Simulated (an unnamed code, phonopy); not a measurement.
Entries from a set of simulations; values are calculated unless marked as measured.

Grüneisen parameters and expansion of Mo (Im-3m). The structure is cubic, space group Im-3m (No. 229). The conventional cell has a = 3.130 Å, b = 3.130 Å, c = 3.130 Å, α = 90.00°, β = 90.00°, γ = 90.00°. Nearest to Mo lie 8 Mo at 2.71 Å. The calculation used DFT PBEsol, scalar-relativistic, plane waves, PAW; PAW set soft_1 in the unnamed code and phonopy 4.10.0, with cutoff 420 eV, 20×20×20 k-mesh, Methfessel-Paxton occupations, smearing width 0.2 eV, search for lower states off, 4×4×4 q-mesh, PAW set soft 1 in one of its runs. The volume expansion coefficient at 300 K is 15.19 1e-6/K. The isothermal bulk modulus at 300 K is 272.9 GPa and the C_P at 300 K is 23.37 J/mol-atom/K. The Grüneisen parameter at 300 K is 1.66 and the mean mode Grüneisen parameter at 300 K is 1.64. It took 14 runs, 6.3 min in all on 8 threads of Arm Neoverse V2, shared host (the runs of this entry). Near room temperature Mo expands by 15.2 × 10⁻⁶/K in volume by PBEsol, with C_P = 23.4 J/(mol K) per mole of atoms and B_T = 273 GPa. The q-mesh is coarse, and the expansion can converge slowly with it. The program's warnings: eigensolver not converged. The fit leaves out the electrons' free energy, which adds to C_P and to the expansion of a metal at high temperature.

```xyz
1
Lattice="-1.5651 1.5651 1.5651 1.5651 -1.5651 1.5651 1.5651 1.5651 -1.5651" Properties=species:S:1:pos:R:3 pbc="T T T"
Mo    0.0000    0.0000    0.0000
```

[Logs are printed without paths, hosts, clocks, repeated set-up lines and the standing remarks that a program may print on its own settings, such as how far it seeks lower states.]

[Hosts, paths, dates, database ids (printed as entryN), source tags and the programs' standing remarks are cut or masked in the printed files.]

[A step with changed settings may run another functional than the one named; its input shows which.]
